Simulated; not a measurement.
## Neighbourhoods of single atoms in glassy Na2MgSi3O8 (182 atoms)

Density of this cell: 2.58 g/cm³. The cell holds 182 atoms: 13 Mg, 26 Na, 104 O and 39 Si. Cell: a = 13.325 Å, b = 13.325 Å, c = 13.325 Å, α = 90.0°, β = 90.0°, γ = 90.0°. 182 atoms (13 Mg, 26 Na, 104 O, 39 Si) placed at random at 2.58 g/cm³, melted at 4500 K for 20 ps at fixed volume with the Morse and Coulomb pair potential with partial charges (Pedone, Malavasi, Menziani, Cormack and Segre, J. Phys. Chem. B 110, 11780 (2006)). Quenched from 4500 K to 300 K at 20 K/ps and fixed volume, held 5 ps.

Computed with an electronic-structure code: Kohn-Sham DFT, PBE, PAW (set soft_2), plane waves; cutoff 420 eV, Γ point, gaussian smearing of 0.025 eV. Geometry: the geometry as built.

The whole cell was solved; only parts of it are printed.

Local excerpt of 46 atoms (numbers count through the whole input) about O138, which bears the longest force; x, y, z are measured from there.

| atom | x | y | z | distance (Å) | Löwdin charge (e) | Fx | Fy | Fz (eV/Å) |
| --- | --- | --- | --- | --- | --- | --- | --- | --- |
| O138 | 0.00 | 0.00 | 0.00 | 0.00 | -0.81 | 0.62 | 0.68 | 6.53 |
| Si165 | 0.09 | -0.11 | -1.49 | 1.50 | 1.70 | 0.03 | -0.89 | -3.40 |
| Si171 | -1.12 | 0.04 | 1.19 | 1.63 | 1.77 | 0.86 | -1.30 | -2.01 |
| O64 | -1.22 | 0.42 | -2.08 | 2.44 | -0.98 | -2.91 | 1.51 | -2.23 |
| O143 | 0.39 | -1.69 | -1.81 | 2.51 | -0.82 | 0.72 | 1.71 | -2.07 |
| O69 | -1.55 | 1.57 | 1.27 | 2.55 | -0.80 | -1.02 | 1.20 | 0.75 |
| O110 | -2.20 | -1.11 | 0.71 | 2.56 | -0.79 | -0.10 | 0.78 | 0.72 |
| O79 | 1.29 | 0.89 | -2.04 | 2.57 | -0.80 | 2.00 | -0.57 | -0.47 |
| O58 | -0.41 | -0.51 | 2.54 | 2.63 | -0.82 | -0.15 | -0.10 | 1.51 |
| O107 | 0.23 | -2.98 | 0.45 | 3.02 | -1.01 | -0.38 | 0.96 | 1.60 |
| O54 | 3.07 | 0.89 | 0.44 | 3.22 | -0.81 | -0.64 | -0.31 | -1.07 |
| O140 | 2.16 | -1.06 | 2.17 | 3.24 | -0.81 | -0.61 | -0.80 | 0.03 |
| Na20 | -0.72 | 2.73 | -1.66 | 3.28 | 0.74 | 0.07 | -0.72 | 0.44 |
| O84 | 1.32 | 3.03 | -0.34 | 3.32 | -0.99 | -0.59 | 0.56 | -0.61 |
| Si147 | 0.48 | -3.11 | -1.11 | 3.34 | 1.65 | -3.97 | -0.72 | 3.33 |
| Si176 | 3.27 | -0.52 | 1.15 | 3.50 | 1.75 | -0.71 | 0.77 | -0.63 |
| Si149 | 2.55 | 2.46 | 0.52 | 3.58 | 1.65 | -0.12 | 0.37 | -2.73 |
| Si153 | 0.93 | -1.17 | 3.28 | 3.60 | 1.69 | 1.85 | 4.04 | -0.62 |
| Si175 | -3.16 | -2.05 | -0.17 | 3.77 | 1.77 | 1.76 | 1.09 | -1.58 |
| O104 | -2.76 | -1.94 | -1.77 | 3.81 | -0.77 | -0.08 | 0.34 | 1.31 |
| O102 | 2.06 | 2.57 | 2.00 | 3.85 | -0.82 | -0.22 | 0.07 | 3.77 |
| Si178 | -1.41 | 3.18 | 1.80 | 3.92 | 1.73 | -0.92 | -1.07 | -2.65 |
| Na23 | 2.12 | -0.94 | -3.24 | 3.99 | 0.79 | 0.46 | -0.47 | 0.02 |
| O101 | 3.70 | -1.66 | 0.08 | 4.05 | -0.83 | -0.63 | -1.35 | -0.37 |
| Si172 | 1.74 | 2.05 | -3.09 | 4.09 | 1.67 | -1.29 | 2.88 | -0.70 |
| Na16 | 2.27 | -3.37 | 1.06 | 4.20 | 0.78 | -0.39 | 1.42 | -0.66 |
| Na24 | -1.19 | -3.36 | 2.24 | 4.21 | 0.81 | 0.33 | 0.18 | -0.68 |
| O67 | -1.39 | 4.03 | 0.45 | 4.28 | -1.01 | -0.53 | 1.01 | -1.77 |
| O127 | -0.20 | 3.28 | 2.77 | 4.30 | -0.81 | 0.63 | 0.42 | 2.10 |
| O125 | 1.76 | -3.89 | -1.35 | 4.48 | -1.00 | 3.87 | -3.27 | -1.57 |
| O75 | -0.84 | -4.16 | -1.47 | 4.49 | -0.85 | -0.54 | -0.83 | -1.29 |
| O50 | -2.73 | -3.57 | 0.16 | 4.50 | -0.80 | -2.23 | 0.32 | 1.62 |
| O106 | 0.31 | 2.53 | -3.78 | 4.56 | -1.03 | 0.50 | -0.54 | 0.14 |
| Na14 | -1.28 | 0.92 | -4.32 | 4.59 | 0.78 | -0.12 | -0.16 | 0.40 |
| Na26 | -4.21 | 1.76 | 0.67 | 4.62 | 0.81 | 0.20 | -0.14 | 0.47 |
| O100 | 0.68 | -2.54 | 3.88 | 4.68 | -0.95 | -1.35 | -3.17 | 0.85 |
| O70 | -4.02 | 0.31 | 2.43 | 4.71 | -0.96 | 2.73 | 4.22 | -1.45 |
| O71 | 1.47 | -0.09 | 4.50 | 4.73 | -0.81 | -1.40 | -1.37 | -0.14 |
| Si162 | -2.64 | -2.13 | -3.32 | 4.75 | 1.76 | -4.13 | -1.61 | -1.95 |
| Si146 | 1.33 | 3.34 | 3.21 | 4.82 | 1.70 | 1.80 | -0.71 | -0.97 |
| O51 | -1.32 | -2.07 | -4.16 | 4.83 | -0.79 | 0.22 | -0.17 | 1.70 |
| O73 | -4.65 | -1.48 | -0.12 | 4.88 | -0.80 | 0.25 | -0.60 | -0.85 |
| Na18 | -1.75 | -0.33 | 4.61 | 4.94 | 0.80 | 0.18 | -0.01 | 0.00 |
| O94 | 4.57 | -0.28 | 2.02 | 5.01 | -0.82 | 2.14 | -0.55 | 0.71 |
| Mg10 | 0.41 | 4.95 | -0.69 | 5.01 | 1.60 | 0.72 | -1.25 | 0.44 |
| O123 | 3.92 | 3.25 | 0.25 | 5.09 | -1.02 | 1.83 | 0.39 | 0.03 |

A closer look about Mg12, one of the 13 Mg atoms: 46 atoms, nearest first, numbered in the order of the input, with positions taken from that point.

| atom | x | y | z | distance (Å) | Löwdin charge (e) | Fx | Fy | Fz (eV/Å) |
| --- | --- | --- | --- | --- | --- | --- | --- | --- |
| Mg12 | 0.00 | 0.00 | 0.00 | 0.00 | 1.59 | 0.69 | -0.33 | -0.28 |
| O109 | 1.75 | -0.13 | -1.12 | 2.08 | -1.33 | -0.45 | -0.28 | 0.08 |
| O93 | -0.23 | 2.07 | 0.18 | 2.09 | -1.02 | -1.48 | -1.78 | -0.51 |
| O42 | -0.89 | -0.21 | -1.99 | 2.18 | -1.01 | 0.34 | -0.81 | 0.45 |
| O103 | -1.79 | -0.51 | 1.29 | 2.27 | -0.99 | 3.04 | -0.15 | -1.01 |
| O67 | 1.06 | -1.17 | 1.65 | 2.28 | -1.01 | -0.53 | 1.01 | -1.77 |
| Na33 | -2.21 | 1.21 | -0.75 | 2.63 | 0.79 | -0.43 | 0.65 | -0.36 |
| Na31 | -0.60 | 1.08 | 2.61 | 2.89 | 0.82 | 0.20 | -0.10 | 0.38 |
| Mg10 | 2.86 | -0.25 | 0.51 | 2.92 | 1.60 | 0.72 | -1.25 | 0.44 |
| Na20 | 1.73 | -2.47 | -0.46 | 3.05 | 0.74 | 0.07 | -0.72 | 0.44 |
| Na22 | 1.32 | 2.04 | -1.87 | 3.06 | 0.77 | -0.58 | 0.44 | -0.10 |
| Si167 | 0.53 | 3.29 | 0.83 | 3.43 | 1.68 | 3.48 | 0.55 | -2.37 |
| O96 | 1.41 | 2.60 | 1.97 | 3.55 | -0.84 | -0.15 | 0.27 | 1.52 |
| Si154 | -0.97 | 0.36 | -3.49 | 3.64 | 1.66 | -0.54 | 0.81 | 0.05 |
| Si148 | -3.32 | -0.42 | 1.46 | 3.65 | 1.67 | -1.61 | 1.07 | 1.59 |
| Mg5 | 1.81 | -0.94 | -3.14 | 3.75 | 1.61 | 0.91 | -0.61 | -0.01 |
| Si178 | 1.04 | -2.02 | 2.99 | 3.76 | 1.73 | -0.92 | -1.07 | -2.65 |
| O81 | 3.09 | 0.70 | 2.12 | 3.81 | -1.06 | 0.40 | -1.28 | -0.58 |
| Na19 | -1.88 | -2.56 | -2.23 | 3.88 | 0.80 | 0.02 | 0.10 | -0.49 |
| O91 | -4.00 | -0.44 | 0.00 | 4.03 | -0.83 | -0.13 | 0.27 | -0.79 |
| O53 | -1.45 | 1.90 | -3.34 | 4.11 | -0.82 | 0.48 | 0.78 | 0.14 |
| O121 | -0.23 | -1.61 | 3.87 | 4.20 | -0.82 | -3.20 | 0.86 | 2.14 |
| O75 | 1.61 | 3.96 | -0.27 | 4.28 | -0.85 | -0.54 | -0.83 | -1.29 |
| Na26 | -1.76 | -3.44 | 1.87 | 4.29 | 0.81 | 0.20 | -0.14 | 0.47 |
| O84 | 3.77 | -2.17 | 0.86 | 4.43 | -0.99 | -0.59 | 0.56 | -0.61 |
| O141 | 0.44 | 0.66 | -4.36 | 4.44 | -0.83 | 0.24 | -1.42 | 1.47 |
| O88 | -3.66 | 0.95 | 2.32 | 4.44 | -0.81 | 1.25 | -2.08 | -0.85 |
| Si180 | 2.81 | 2.10 | 2.77 | 4.47 | 1.58 | 0.04 | -0.04 | -0.19 |
| O69 | 0.90 | -3.63 | 2.47 | 4.48 | -0.80 | -1.02 | 1.20 | 0.75 |
| O106 | 2.76 | -2.67 | -2.59 | 4.63 | -1.03 | 0.50 | -0.54 | 0.14 |
| O132 | 4.60 | 0.60 | -0.39 | 4.66 | -1.02 | -1.10 | 1.88 | 2.15 |
| O95 | -3.10 | 3.07 | -1.71 | 4.69 | -1.02 | -0.09 | -0.90 | 0.64 |
| O68 | 0.16 | -2.09 | -4.23 | 4.72 | -0.99 | 1.65 | 1.69 | 2.32 |
| O50 | -0.28 | 4.55 | 1.35 | 4.76 | -0.80 | -2.23 | 0.32 | 1.62 |
| O92 | -2.14 | -0.37 | -4.35 | 4.87 | -0.80 | 2.31 | -0.44 | -0.21 |
| Mg11 | 4.12 | 2.35 | -1.16 | 4.88 | 1.63 | 0.45 | 1.97 | -0.67 |
| Si164 | -2.08 | 3.36 | -2.92 | 4.91 | 1.65 | 0.09 | 0.79 | 1.05 |
| O98 | -3.99 | -1.68 | 2.34 | 4.92 | -0.84 | -0.14 | -1.14 | -0.47 |
| O127 | 2.25 | -1.92 | 3.97 | 4.95 | -0.81 | 0.63 | 0.42 | 2.10 |
| O87 | -4.07 | -0.99 | -2.68 | 4.98 | -0.83 | 0.25 | -0.02 | 0.70 |
| O64 | 1.23 | -4.78 | -0.88 | 5.02 | -0.98 | -2.91 | 1.51 | -2.23 |
| O61 | 3.24 | 2.61 | -2.87 | 5.06 | -1.01 | -0.54 | -0.84 | 2.87 |
| Si163 | -4.90 | -1.05 | -1.25 | 5.16 | 1.70 | 0.56 | 0.39 | -0.93 |
| O66 | -0.91 | 4.48 | -2.48 | 5.20 | -0.82 | 0.71 | 0.19 | 0.26 |
| O55 | 2.31 | 2.08 | 4.29 | 5.30 | -1.04 | -0.44 | 0.69 | 1.24 |
| O142 | -1.47 | 0.42 | 5.10 | 5.32 | -0.81 | 0.13 | 0.38 | -1.21 |

Local excerpt of 37 atoms (numbers count through the whole input) about O109, whose charge lies farthest from its element's mean; x, y, z are measured from there.

| atom | x | y | z | distance (Å) | Löwdin charge (e) | Fx | Fy | Fz (eV/Å) |
| --- | --- | --- | --- | --- | --- | --- | --- | --- |
| O109 | 0.00 | 0.00 | 0.00 | 0.00 | -1.33 | -0.45 | -0.28 | 0.08 |
| Mg10 | 1.11 | -0.13 | 1.63 | 1.97 | 1.60 | 0.72 | -1.25 | 0.44 |
| Mg12 | -1.75 | 0.13 | 1.12 | 2.08 | 1.59 | 0.69 | -0.33 | -0.28 |
| Mg5 | 0.06 | -0.81 | -2.02 | 2.18 | 1.61 | 0.91 | -0.61 | -0.01 |
| Na22 | -0.43 | 2.16 | -0.75 | 2.33 | 0.77 | -0.58 | 0.44 | -0.10 |
| Na20 | -0.02 | -2.34 | 0.65 | 2.43 | 0.74 | 0.07 | -0.72 | 0.44 |
| O42 | -2.64 | -0.09 | -0.87 | 2.78 | -1.01 | 0.34 | -0.81 | 0.45 |
| O132 | 2.85 | 0.73 | 0.73 | 3.03 | -1.02 | -1.10 | 1.88 | 2.15 |
| O67 | -0.69 | -1.05 | 2.77 | 3.04 | -1.01 | -0.53 | 1.01 | -1.77 |
| O106 | 1.01 | -2.55 | -1.47 | 3.11 | -1.03 | 0.50 | -0.54 | 0.14 |
| O93 | -1.98 | 2.19 | 1.30 | 3.23 | -1.02 | -1.48 | -1.78 | -0.51 |
| Mg11 | 2.37 | 2.47 | -0.04 | 3.43 | 1.63 | 0.45 | 1.97 | -0.67 |
| O84 | 2.02 | -2.04 | 1.98 | 3.49 | -0.99 | -0.59 | 0.56 | -0.61 |
| O61 | 1.49 | 2.74 | -1.75 | 3.58 | -1.01 | -0.54 | -0.84 | 2.87 |
| O141 | -1.31 | 0.79 | -3.25 | 3.59 | -0.83 | 0.24 | -1.42 | 1.47 |
| O81 | 1.34 | 0.82 | 3.23 | 3.60 | -1.06 | 0.40 | -1.28 | -0.58 |
| Si154 | -2.72 | 0.49 | -2.37 | 3.64 | 1.66 | -0.54 | 0.81 | 0.05 |
| O129 | 3.28 | -1.62 | -0.43 | 3.68 | -0.79 | -0.09 | -1.66 | 0.63 |
| Si173 | 3.75 | -0.05 | -0.26 | 3.75 | 1.71 | 0.63 | -3.78 | -3.20 |
| O83 | 1.75 | -0.72 | -3.39 | 3.88 | -0.99 | -1.89 | -0.17 | -0.56 |
| Si172 | 2.44 | -3.02 | -0.77 | 3.96 | 1.67 | -1.29 | 2.88 | -0.70 |
| O68 | -1.59 | -1.96 | -3.11 | 4.01 | -0.99 | 1.65 | 1.69 | 2.32 |
| O46 | 3.54 | 0.37 | -1.83 | 4.01 | -0.84 | 0.58 | 1.22 | -0.17 |
| Si167 | -1.22 | 3.41 | 1.95 | 4.11 | 1.68 | 3.48 | 0.55 | -2.37 |
| O96 | -0.34 | 2.72 | 3.09 | 4.13 | -0.84 | -0.15 | 0.27 | 1.52 |
| O75 | -0.14 | 4.09 | 0.85 | 4.17 | -0.85 | -0.54 | -0.83 | -1.29 |
| Na33 | -3.96 | 1.34 | 0.37 | 4.20 | 0.79 | -0.43 | 0.65 | -0.36 |
| O103 | -3.54 | -0.38 | 2.41 | 4.30 | -0.99 | 3.04 | -0.15 | -1.01 |
| O53 | -3.20 | 2.03 | -2.22 | 4.39 | -0.82 | 0.48 | 0.78 | 0.14 |
| Na19 | -3.63 | -2.44 | -1.11 | 4.51 | 0.80 | 0.02 | 0.10 | -0.49 |
| Na31 | -2.35 | 1.20 | 3.73 | 4.57 | 0.82 | 0.20 | -0.10 | 0.38 |
| Si178 | -0.71 | -1.89 | 4.11 | 4.58 | 1.73 | -0.92 | -1.07 | -2.65 |
| Si180 | 1.06 | 2.23 | 3.89 | 4.61 | 1.58 | 0.04 | -0.04 | -0.19 |
| O79 | 1.99 | -4.19 | 0.27 | 4.64 | -0.80 | 2.00 | -0.57 | -0.47 |
| Na14 | -0.58 | -4.15 | -2.00 | 4.65 | 0.78 | -0.12 | -0.16 | 0.40 |
| Si159 | 3.27 | -0.36 | -3.30 | 4.66 | 1.69 | -1.83 | 0.37 | 2.19 |
| O64 | -0.52 | -4.66 | 0.24 | 4.69 | -0.98 | -2.91 | 1.51 | -2.23 |

Local excerpt of 22 atoms (numbers count through the whole input) about O123, picked at random; x, y, z are measured from there.

| atom | x | y | z | distance (Å) | Löwdin charge (e) | Fx | Fy | Fz (eV/Å) |
| --- | --- | --- | --- | --- | --- | --- | --- | --- |
| O123 | 0.00 | 0.00 | 0.00 | 0.00 | -1.02 | 1.83 | 0.39 | 0.03 |
| Si149 | -1.37 | -0.78 | 0.27 | 1.60 | 1.65 | -0.12 | 0.37 | -2.73 |
| Mg2 | 1.70 | -1.13 | -0.41 | 2.09 | 1.64 | -1.00 | 0.34 | -0.31 |
| O54 | -0.85 | -2.36 | 0.20 | 2.51 | -0.81 | -0.64 | -0.31 | -1.07 |
| Na17 | -1.06 | 2.13 | 0.81 | 2.52 | 0.79 | -0.43 | -0.79 | -0.57 |
| O102 | -1.86 | -0.68 | 1.75 | 2.64 | -0.82 | -0.22 | 0.07 | 3.77 |
| O84 | -2.60 | -0.21 | -0.58 | 2.67 | -0.99 | -0.59 | 0.56 | -0.61 |
| O41 | 1.77 | -0.62 | -2.45 | 3.09 | -1.04 | -0.16 | -2.45 | 0.93 |
| O98 | 2.97 | 0.28 | 0.90 | 3.11 | -0.84 | -0.14 | -1.14 | -0.47 |
| O97 | 0.75 | 1.82 | -2.61 | 3.27 | -0.81 | -0.23 | 1.27 | 0.17 |
| O129 | -1.34 | 0.21 | -2.98 | 3.28 | -0.79 | -0.09 | -1.66 | 0.63 |
| Si173 | -0.87 | 1.78 | -2.81 | 3.44 | 1.71 | 0.63 | -3.78 | -3.20 |
| Si163 | 2.06 | 0.90 | -2.69 | 3.51 | 1.70 | 0.56 | 0.39 | -0.93 |
| O132 | -1.76 | 2.56 | -1.83 | 3.61 | -1.02 | -1.10 | 1.88 | 2.15 |
| O91 | 2.96 | 1.51 | -1.44 | 3.62 | -0.83 | -0.13 | 0.27 | -0.79 |
| Si177 | 2.72 | -0.06 | 2.52 | 3.71 | 1.68 | -1.08 | 0.19 | -0.05 |
| O47 | 1.79 | 0.95 | 3.22 | 3.80 | -0.97 | -1.60 | 1.09 | 1.04 |
| O80 | 2.13 | -1.60 | 2.75 | 3.83 | -0.79 | 1.03 | -0.52 | 0.34 |
| Si176 | -0.65 | -3.76 | 0.90 | 3.92 | 1.75 | -0.71 | 0.77 | -0.63 |
| Si146 | -2.59 | 0.09 | 2.97 | 3.94 | 1.70 | 1.80 | -0.71 | -0.97 |
| Si148 | 3.64 | 1.53 | 0.02 | 3.95 | 1.67 | -1.61 | 1.07 | 1.59 |
| O52 | 3.09 | -2.53 | -0.21 | 4.00 | -1.01 | 0.17 | 1.46 | -0.46 |

Length of the force by element:

| element | coordination | atoms | mean length of the force (eV/Å) | spread | least | most |
| --- | --- | --- | --- | --- | --- | --- |
| Mg | all | 13 | 1.40 | 0.637 | 0.320 | 2.29 |
| Na | all | 26 | 0.706 | 0.301 | 0.180 | 1.61 |
| O | all | 104 | 2.11 | 1.07 | 0.435 | 6.59 |
| Si | all | 39 | 2.49 | 1.23 | 0.196 | 5.23 |

Löwdin charges by element (they lack the spilled electrons, 0.062 e an atom on average):

| element | coordination | atoms | mean charge (e) | spread | least | most |
| --- | --- | --- | --- | --- | --- | --- |
| Mg | all | 13 | 1.61 | 0.0197 | 1.59 | 1.65 |
| Na | all | 26 | 0.788 | 0.0178 | 0.744 | 0.818 |
| O | all | 104 | -0.921 | 0.113 | -1.33 | -0.774 |
| Si | all | 39 | 1.68 | 0.0524 | 1.56 | 1.77 |

The quench rate of 20 K/ps is many orders above laboratory rates, so the cell is likely richer in defects and strain than a real sample. The force components of 1.3 eV/Å r.m.s. hold both thermal displacement and the mismatch between the potential that made the cell and DFT. The network of bonds at the start is that of the classical potential that made the cell, and needn't be the one that DFT or experiment would give. Only the Γ point is sampled, in a cell whose shortest periodic width is 13 Å. The Löwdin charges lack the electrons that the projection spills, 0.062 e an atom on average.

Cost of the run (SCF and DOS, PBE, Na2MgSi3O8, 182 atoms, k-mesh 1×1×1, cutoff 420 eV): 23 s of wall time on 8 threads of Intel Xeon 6975P-C (Granite Rapids), shared host.

[Hosts, paths, dates, database ids (printed as entryN), source tags and the programs' standing remarks are cut or masked in the printed files.]
